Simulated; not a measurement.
# Charge state +1 of K_Al in Al2O3 (R-3c), part 2 of 2

One charge state (+1) of a substitutional impurity in Al2O3 (R-3c), run in a cell of 80 host atoms with 1 Al taken out and 1 K put in.

Plane-wave PAW DFT, PBEsol; relaxation and single points of a defect supercell at fixed charge in a uniform background.

So far: Starting point; Geometry, PBEsol.

### 3. Single point on the relaxed structure

Level of this step: plane-wave PAW DFT, PBEsol; single point of a charged defect supercell on the structure relaxed with PBEsol; PAW set soft_1.

Defect states can disperse in a cell of this size, so the energy is taken again at a 2×2×2 shifted mesh, on the relaxed structure. This run also reports how far each state near the gap is spread, and the spin density at the nuclei.

The sampling is now a 2×2×2 shifted mesh.

Input file qp1_M3.point/input.yaml:

```yaml
crystal:
  checkpoint: "../qp1_M3.relax.run"
  host: checkpoint
total_charge: 1
basis:
  ecutwfc: 420
  xc_grid: 2
hamiltonian:
  xc: pbesol
  pseudopotentials: { kind: paw, paw: { folder: soft_1 }, xc_functional: pbe }
kpoints:
  mp_grid: { grid: [2, 2, 2], shift: [0.5, 0.5, 0.5] }
magnetization:
  spin_polarized: true
  initial_magnetization: 3
  spin_locking: { lock_magnetization: hard }
scf:
  occupations: { method: fermi_dirac, width: 0.01 }
  max_iter: 60
output:
  forces: true
  eigenvalues: true
  charged_corrections:
    epsilon: [3.29, 3.29, 3.26]
    static_epsilon: [9.66, 9.66, 11.75]
    defect_position: [0.426023, 0.426023, 0.426023]
  eigenstates: { localisation: true }
  populations: true
  efg: {}
checkpoint:
  read: "../qp1_M3.relax.run"
  write: "../qp1_M3.point.run"
  compress: false
  write_wavefunctions: false
  write_every: 100000
```

The run is started by

```console
$ dft run input.yaml --threads 4 --pin off --max-ram 7536MiB --backend cpu --events-out ev --progress --plain --runs-dir out
```

Numbers of over 12 decimals in the logs are rounded to 6 here.

Output:

```text
[...]
crystal.checkpoint: the structure is that of <dir>, a `relax` run, at its step 9: its result, under pbesol at a charge of 1 e; 80 atoms read, 0 with a starting moment; crystal.structure_sha256 for this input is
[...]
Crystal: 80 atoms, lattice volume = 684.717 Å³
Basis set: ecut = 420 eV, 13355 PW (Γ), exchange–correlation on 144×144×144 points (8 copies of the dense FFT grid, shifted against one another)
Bands: 276, of which v1, the nominal top of the filled ones, is band 195 counted from 1 (194 counted from 0)
Symmetry: 1 space group operations
[...]
k-points: 4 of 8 (time reversal used)
[...]
Stability of the state it starts from, as read at its close in the collinear treatment: not read negative (Ritz values of 1 − χ₀K, real part plus size of imaginary part, from 1.1 to 1.5, by its mixing steps under no symmetry); [...]
Starting moments: Σ|m| = 3 μB on 80 of 80 sites; this step starts from the density that it was given
[...]
iter 1 solved again at ethr=4.69e-5 eV; its pass at ethr=3.10e-3 eV (dr2=1.82e-1 eV) is discarded
[...]
SCF iter  12: F=-44819.582886 eV  HF=-44819.582886 eV  |F-HF|=1.07e-9  |Δ(HF+E_count)|=  5.68e-10  Δρ=4.66e-7 (↑2.96e-7 ↓4.66e-7)  dr2=3.04e-9  dr2_m=3.71e-10  M=3.000 μB ∫|m|=3.193 μB  ethr=8.45e-12  ⟨swp⟩=2.5  Hψ=3801  notcnv=0
SCF 1 converged in 12 iterations: F = -44819.582886 eV  dr2 = 3.04e-9
[...]
SCF converged after 12 iterations
[...]
Magnetization: 3.0000 μB (196.0000 up, 193.0000 down)
Absolute magnetization: 3.1945 μB (∫|ρ↑−ρ↓|, with the PAW one-centre terms)
[...]
Per-site moments (μB) at R_I (Å): [(-0.00126992, 0.780588), (0.088160, 0.895584), (-5.8335865287345955e-5, 0.766574), [... 77 left out ...]
Free energy (F): -44819.582886 eV
[...]
Internal energy: -44819.582420 eV  (E = F + TS)
E sigma→0 (E₀):  -44819.582653 eV
Entropy (-TS):   -0.000466 eV (-0.006 meV/atom)
Fermi energy:    7.805123 (↑ 10.838115, ↓ 7.805123) eV
[...]
--- Forces (eV/Å), atoms counted from 1 ---
  atom   1  Al    -0.00129258    -0.00024975     0.04091852
  atom   2  K     -0.00092666     0.00015172    -0.09509043
  [... 15 atoms left out ...]
  atom  18  O     -0.00617173     0.04299937     0.01749623
  [... 1 atom left out ...]
  atom  20  O     -0.02057836     0.04794929     0.04472984
  [... 4 atoms left out ...]
  atom  25  O      0.04031674    -0.01502651     0.01869626
  atom  26  O      0.04947061    -0.00550879     0.04309249
  [... 20 atoms left out ...]
  atom  47  O     -0.03477026    -0.02680416     0.01750312
  [... 1 atom left out ...]
  atom  49  O     -0.02907689    -0.04131080     0.04583557
  [... 3 atoms left out ...]
  atom  53  Al    -0.05018190    -0.02960279    -0.13736623
  [... 9 atoms left out ...]
  atom  63  Al     0.05037449    -0.02764687    -0.13424798
  [... 17 atoms left out ...]
  max |Σ_I F_I| component: 2.84e-5 eV/Å
--- PAW observables at the nuclei: V_zz in 10²¹ V/m², potentials from the cell's mean, atoms counted from 1 ---
  atom   1  Al V_zz =    +0.453908   η = 0.0024   by run symmetry: allowed
            electrostatic potential = -1231.954602 V   contact ρ = 10081.438604 e/Å³   contact ρ_s (e/Å³): all electrons -0.067451, valence -0.068809
  atom   2  K  V_zz =    -0.135864   η = 0.0129   by run symmetry: allowed
[...]
atom  18  O  V_zz =    +2.186437   η = 0.4184   by run symmetry: allowed
[...]
atom  20  O  V_zz =    +7.150801   η = 0.5000   by run symmetry: allowed
[...]
atom  25  O  V_zz =    +2.186276   η = 0.4193   by run symmetry: allowed
[...]
atom  26  O  V_zz =    +7.145964   η = 0.5003   by run symmetry: allowed
[...]
atom  47  O  V_zz =    +2.190274   η = 0.4214   by run symmetry: allowed
[...]
atom  49  O  V_zz =    +7.147952   η = 0.5002   by run symmetry: allowed
[...]
atom  53  Al V_zz =    +0.821318   η = 0.6425   by run symmetry: allowed
[...]
atom  63  Al V_zz =    +0.823880   η = 0.6376   by run symmetry: allowed
[...]
F Makov-Payne    = n/a  (the rows are of the electrons' constant alone; dft place-levels tells what screens the charge)
[...]
--- Band table (eV; the first three rows and the last of 8) ---
[...]
[... further k-points left out ...]
--- Löwdin populations: 80 sites ---
  site symbol       q [e]    m [muB]
     0     Al      1.7632    -0.0083
     1      K      7.9937     0.0743
  [... 15 atoms left out ...]
    17      O      6.7485     0.1692
  [... 1 atom left out ...]
    19      O      6.6483     0.4365
  [... 4 atoms left out ...]
    24      O      6.7485     0.1692
    25      O      6.6483     0.4363
  [... 20 atoms left out ...]
    46      O      6.7486     0.1689
  [... 1 atom left out ...]
    48      O      6.6483     0.4364
  [... 3 atoms left out ...]
    52     Al      1.7468    -0.0119
  [... 9 atoms left out ...]
    62     Al      1.7468    -0.0119
  [... 17 atoms left out ...]
  spilling = 0.007839 (of n_electrons = 389.000000)
```

Wall time 3 min (4 threads of Arm Neoverse V1, shared host); peak memory 4 GiB; 12 min of CPU time.

Reading the cycles: dr2 is the Hartree energy of the density residual (eV), the measure of convergence; HF is the Harris–Foulkes estimate of the energy, which meets the free energy F at convergence.

Under PBEsol at a 2×2×2 shifted mesh the largest force component on this structure is 0.14 eV/Å, so it isn't at rest in these settings.

From eigenstates.tsv, first k-point; energies on the run's zero. The participation number counts the atoms that a state is spread over, of 80; bands count from 0.

```
spin  band  energy (eV)  occupation  participation  largest share on  share
down   187        7.371        1.00           36.2               O35   0.06
down   188        7.457        1.00           36.9                O6   0.05
down   189        7.486        1.00           30.0                O9   0.07
down   190        7.537        1.00           19.2               O26   0.11
down   191        7.693        1.00           15.4               O47   0.14
down   192        7.755        0.99           12.1               O18   0.16
down   193        7.846        0.02           12.7               O18   0.15
down   194        8.267        0.00            9.8               O26   0.15
down   195        8.297        0.00           10.5               O20   0.15
down   196       14.067        0.00           77.2               O38   0.02
down   197       15.527        0.00           77.3               O29   0.02
  up   190        7.365        1.00           33.8                O6   0.06
  up   191        7.402        1.00           37.3               O18   0.05
  up   192        7.492        1.00           33.1                O9   0.07
  up   193        7.542        1.00           13.3               O18   0.14
  up   194        7.633        1.00           23.0               O18   0.10
  up   195        7.634        1.00           21.8               O47   0.11
  up   196       14.035        0.00           77.3               O38   0.02
  up   197       15.494        0.00           77.4               O29   0.02
  up   198       16.427        0.00           60.6                K2   0.03
  up   199       16.557        0.00           45.6                K2   0.06
  up   200       16.566        0.00           46.1                K2   0.07
```

Under PBEsol at the first k-point of a 2×2×2 shifted mesh, the highest filled state is spin down, spread over 12 of 80 atoms, and the lowest empty one, 0.09 eV above it, is spin down, spread over 13 of 80 atoms.

Valence electrons by atom (Löwdin), nearest atoms first, with the excess over far atoms of the same element, which can also hold differences between inequivalent host sites (the log counts sites from 0):

```
atom  distance from the centre (Å)  electrons  excess
  K2                          0.45      7.994       -
 O18                          2.11      6.748  -0.018
 O47                          2.11      6.749  -0.018
 O25                          2.11      6.748  -0.018
 O49                          2.30      6.648  -0.118
 O20                          2.30      6.648  -0.118
 O26                          2.30      6.648  -0.118
 Al1                          2.55      1.763   0.029
```

The largest moments in the atoms' spheres: O20 0.36, O49 0.36, O26 0.36, O76 0.21, O79 0.21, O80 0.21 μB.

Contact couplings A = (2/3) μ0 ge μB gN μN ρs / (2S h), for each element's most abundant magnetic isotope:

```
atom  isotope  distance from the centre (Å)  contact spin density (e/Å³)  A (MHz)
 O20      17O                          2.30                        0.234     -7.0
 O26      17O                          2.30                        0.234     -7.0
 O49      17O                          2.30                        0.234     -7.0
 O76      17O                          4.25                        0.219     -6.6
 O79      17O                          4.25                        0.219     -6.6
 O80      17O                          4.25                        0.219     -6.6
Al33     27Al                          2.84                      -0.0978     -5.6
Al53     27Al                          2.83                      -0.0978     -5.6
Al63     27Al                          2.84                      -0.0978     -5.6
Al34     27Al                          3.57                      -0.0890     -5.1
```

From the caveats of place-levels on the PBEsol run of this state at a 2×2×2 shifted mesh, each cut to its opening words:

- charge +1 (3 μB): it parts from the run at its places by a charge that spreads by about 2 Å along one vector (1.4 Å or more is wide), by its potential at epsilon [3.29, 3.29, [...]
- charge +1 (3 μB): its alignment with the host at atomic sites is doubtful: the mean over the far sites moves by -0.0713 eV from their farther parts to their nearer, more than [...]
- charge +1 (3 μB): the far atoms show a dipole or second moment of the defect's charge, for which the correction takes or leaves out 0.218 eV: further moments aren't read, and [...]
- charge +1 (3 μB): its displacements don't fall off away from the defect: farther atoms stand 0.02 Å off the host's places

### 4. What came out

```json
{"charge": "+1", "total moment": "3.00 μB, locked in the input", "energy gained in the first finished relaxation of this state as set up": "7.07 eV, from the randomly displaced start", "largest displacement from the ideal sites": "0.47 Å", "neighbours of K2": "O 2.17, O 2.17, O 2.17, O 2.44, O 2.44, O 2.44 Å", "correction by place-levels, image charge and alignment (PBEsol)": "0.23 eV", "move of K2 off its site": "0.45 Å", "highest filled state at the first k-point": "spin down, spread over 12 of 80 atoms", "lowest empty state at the first k-point": "0.09 eV above it, spin down, spread over 13 of 80 atoms", "largest moment in an atom's sphere": "0.36 μB on O20; 2 others come within a tenth of that", "largest contact hyperfine coupling": "-7.0 MHz (17O, O20)"}
```

In words: At charge +1 the cell relaxes by 7.07 eV from its start (a figure that depends in part on that start) in its first finished relaxation; after the last one (PBEsol) atoms stand up to 0.47 Å from the ideal sites; at the first k-point the highest filled state is spread over 12 of 80 atoms and the lowest empty one lies 0.09 eV above it. place-levels (PBEsol) holds charge +1 at 3 μB (lowest) and 1 μB (0.00 eV over the lowest), and puts (+1/0) at 0.21 eV above the valence top, with a gap of 6.04 eV. The energy fell by 7.067 eV from the randomly displaced start; against the sites as typed, O20 ends farthest off, by 0.47 Å, once the mean shift is taken out. Against a neutral run at the same places, place-levels reads the difference in charge as wide (2.01 Å where it is widest against the cell, wide from 1.36 Å); the carrier so read can be that of either run. Limits: PBEsol makes the gap too small and tends to spread out bound carriers; force components of up to 0.14 eV/Å remain in a run at the final settings.

[Logs are printed without paths, hosts, clocks, repeated set-up lines and the standing remarks that a program may print on its own settings, such as how far it seeks lower states.]

[Hosts, paths, dates, database ids (printed as entryN), source tags and the programs' standing remarks are cut or masked in the printed files.]

[A defect's name tells the site on which it was built; relaxed atoms can leave that site.]

[For some hosts the program warned that the k-mesh of the response run may be too coarse for force constants and the static dielectric constant; such warnings are not shown here.]
